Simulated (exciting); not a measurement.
# Core excitons at the F K edge of TlF

How far do the exchange and direct terms reshape the F K edge of TlF?

Main program and level: exciting sodium; X-ray absorption, core-level Bethe-Salpeter equation, exchange and statically screened direct term, Tamm-Dancoff, all-electron LAPW+lo LDA.

### 1. The starting structure

It takes space group I4/mmm (No. 139, tetragonal). Conventional cell: a = 3.804 Å, b = 3.804 Å, c = 6.120 Å, α = 90.00°, β = 90.00°, γ = 90.00°. Nearest to Tl lie 4 F at 2.69 Å. Nearest to F lie 4 Tl at 2.69 Å. Farther neighbours and most contacts between anions are not listed.

Coordinates:

```xyz
2
Lattice="-1.9020 1.9020 3.0600 1.9020 -1.9020 3.0600 1.9020 1.9020 -3.0600" Properties=species:S:1:pos:R:3 pbc="T T T"
Tl    0.0000    0.0000    0.0000
F     0.0000    0.0000    3.0600
```

Differences between curves are given as r.m.s. difference over r.m.s. height.

### 2. Ground state

The species files are the program's own, with muffin-tin radii set in the input.

input.xml

```
<input>
  <title>TlF</title>
  <structure speciespath="." autormt="false" epslat="1.0e-5">
    <crystal>
      <basevect>-3.5942590884 3.5942590884 5.7825619403</basevect>
      <basevect>3.5942590884 -3.5942590884 5.7825619403</basevect>
      <basevect>3.5942590884 3.5942590884 -5.7825619403</basevect>
    </crystal>
    <species speciesfile="Tl.xml" rmt="2.300">
      <atom coord="0.0000000000 0.0000000000 0.0000000000"/>
    </species>
    <species speciesfile="F.xml" rmt="2.300">
      <atom coord="0.5000000000 0.5000000000 0.0000000000"/>
    </species>
  </structure>
  <groundstate do="fromscratch" xctype="LDA_PW" ngridk="4 4 5" rgkmax="7" gmaxvr="14" nempty="8" swidth="0.001" maxscl="100" epsengy="1e-5"/>
</input>
```

Launch:

```
OMP_NUM_THREADS=1 mpirun -n 2 exciting
```

What it wrote:

```text
EXCITING SODIUM started
********************************************************************************
* Ground-state run starting from atomic densities                              *
********************************************************************************
+ Starting initialization                                                      +
 Lattice vectors (cartesian) :
     -3.5942590884      3.5942590884      5.7825619403
      3.5942590884     -3.5942590884      5.7825619403
      3.5942590884      3.5942590884     -5.7825619403
 Reciprocal lattice vectors (cartesian) :
      0.0000000000      0.8740584850      0.5432873329
      0.8740584850      0.0000000000      0.5432873329
      0.8740584850      0.8740584850     -0.0000000000
 Unit cell volume                           :     298.8126946181
 Brillouin zone volume                      :       0.8301193956
 Species :    1 (Tl)
     parameters loaded from                 :    Tl.xml
     name                                   :    thallium
     nuclear charge                         :     -81.00000000
     electronic charge                      :      81.00000000
     atomic mass                            :  372567.96410000
     muffin-tin radius                      :       2.30000000
     # of radial points in muffin-tin       :     600
     atomic positions (lattice) :
       1 :   0.00000000  0.00000000  0.00000000
 Species :    2 (F)
     parameters loaded from                 :    F.xml
     name                                   :    fluorine
     nuclear charge                         :      -9.00000000
     electronic charge                      :       9.00000000
     atomic mass                            :   34631.97043000
     muffin-tin radius                      :       2.30000000
     # of radial points in muffin-tin       :     250
     atomic positions (lattice) :
       1 :   0.50000000  0.50000000  0.00000000
 Total number of atoms per unit cell        :       2
 Spin treatment                             :    spin-unpolarised
 Number of Bravais lattice symmetries       :      16
 Number of crystal symmetries               :      16
 k-point grid                               :       4    4    5
 Total number of k-points                   :      27
 k-point set is reduced with crystal symmetries
 R^MT_min * |G+k|_max (rgkmax)              :       7.00000000
 Species with R^MT_min                      :       1 (Tl)
 Maximum |G+k| for APW functions            :       3.04347826
 Maximum |G| for potential and density      :      14.00000000
 G-vector grid sizes                        :      36    36    36
 Total number of G-vectors                  :   13861
 Maximum angular momentum used for
     APW functions                          :       8
     computing H and O matrix elements      :       8
     potential and density                  :       8
     inner part of muffin-tin               :       2
 Total nuclear charge                       :     -90.00000000
 Total electronic charge                    :      90.00000000
 Total core charge                          :      64.00000000
 Total valence charge                       :      26.00000000
 Number of empty states                     :       8
 Total number of valence states             :      22
 Maximum Hamiltonian size                   :     172
 Maximum number of plane-waves              :     150
 Total number of local-orbitals             :      22
 Exchange-correlation type                  :       3
     Perdew-Wang, Phys. Rev. B 45, 13244 (1992)
 Smearing scheme                            :    Gaussian
 Smearing width                             :       0.00100000
 Using multisecant Broyden potential mixing
+ Ending initialization                                                        +
********************************************************************************
* Groundstate module started                                                   *
********************************************************************************
 Output level for this task is set to normal
+ Self-consistent loop started                                                 +
 Density and potential initialised from atomic data
+ SCF iteration number :    1                                                  +
 Total energy                               :    -20367.31080306
 _______________________________________________________________
 Fermi energy                               :         0.07639739
 Kinetic energy                             :     23602.44896792
 Coulomb energy                             :    -43588.91483116
 Exchange energy                            :      -371.67672556
 Correlation energy                         :        -9.16821426
 DOS at Fermi energy (states/Ha/cell)       :         0.00000000
 Electron charges :
     core                                   :        64.00000000
     core leakage                           :         0.00072846
     valence                                :        26.00000000
     interstitial                           :         2.19169361
     charge in muffin-tin spheres :
                  atom     1    Tl          :        78.19366101
                  atom     2     F          :         9.61464537
     total charge in muffin-tins            :        87.80830639
     total charge                           :        90.00000000
 Estimated fundamental gap                  :         0.11818448
        valence-band maximum at    3      0.5000  0.0000  0.0000
     conduction-band minimum at    3      0.5000  0.0000  0.0000
[... further iterations ...]
| Convergence targets achieved. Performing final SCF iteration                 +
 Total energy                               :    -20376.92284205
 _______________________________________________________________
 Fermi energy                               :         0.07828089
 Kinetic energy                             :     23594.03554291
 Coulomb energy                             :    -43590.30491433
 Exchange energy                            :      -371.49463250
 Correlation energy                         :        -9.15883814
 DOS at Fermi energy (states/Ha/cell)       :         0.00000000
 Electron charges :
     core                                   :        64.00000000
     core leakage                           :         0.00071632
     valence                                :        26.00000000
     interstitial                           :         2.37164603
     charge in muffin-tin spheres :
                  atom     1    Tl          :        78.31752895
                  atom     2     F          :         9.31082502
     total charge in muffin-tins            :        87.62835397
     total charge                           :        90.00000000
 Estimated fundamental gap                  :         0.07020316
        valence-band maximum at    3      0.5000  0.0000  0.0000
     conduction-band minimum at    3      0.5000  0.0000  0.0000
+ Self-consistent loop stopped                                                 +
 STATE.OUT is written
********************************************************************************
* Groundstate module stopped                                                   *
********************************************************************************
 Total time spent (seconds)                 :        18.43
- CAUTION! Warnings have been written in file WARNING.OUT !                    -
| EXCITING SODIUM stopped                                                      =
```

It took 20 s on 2 MPI ranks of Arm Neoverse V2, shared host.

The warnings file holds hints only, no warning.

The mesh shows a gap of 1.91 eV. Core levels (Dirac, from the valence top):

```tsv
atom	level	energy (eV)
F	1s1/2	-648.5
```

### 3. A richer basis for the empty states

Each species file gets more local orbitals, built from u and its energy derivative at 0.15 Ha and u at 0.9 Ha.

input.xml is that of step 2.

SPECIES.xml, added lines

```
<lo l="L">  <!-- L = 0, 1, 2, and 3 from Cs on -->
  <wf matchingOrder="0" trialEnergy="0.1500" searchE="false"/>
  <wf matchingOrder="1" trialEnergy="0.1500" searchE="false"/>
  <wf matchingOrder="0" trialEnergy="0.9000" searchE="false"/>
</lo>
```

Launch:

```
OMP_NUM_THREADS=1 mpirun -n 2 exciting
```

What it wrote:

```text
EXCITING SODIUM started
********************************************************************************
* Ground-state run starting from atomic densities                              *
********************************************************************************
+ Starting initialization                                                      +
[... lattice and species ...]
 Spin treatment                             :    spin-unpolarised
 Number of Bravais lattice symmetries       :      16
[...]
+ Self-consistent loop stopped                                                 +
 STATE.OUT is written
********************************************************************************
* Groundstate module stopped                                                   *
********************************************************************************
 Total time spent (seconds)                 :        19.72
- CAUTION! Warnings have been written in file WARNING.OUT !                    -
| EXCITING SODIUM stopped                                                      =
[key lines of the parts left out:]
Total energy                               :    -20376.92330214
Fermi energy                               :         0.07862576
```

Run time: 21 s. Hardware: 2 MPI ranks.

Against the first ground state the total energy moves by -6 meV an atom and the gap by -0.01 eV.

(Part 1 of 3 ends here.)

[Banner, clock and machine lines of the logs are left out without a mark of their own.]

[Logs are printed without paths, hosts, clocks, repeated set-up lines and the standing remarks that a program may print on its own settings, such as how far it seeks lower states.]

[Hosts, paths, dates, database ids (printed as entryN), source tags and the programs' standing remarks are cut or masked in the printed files.]
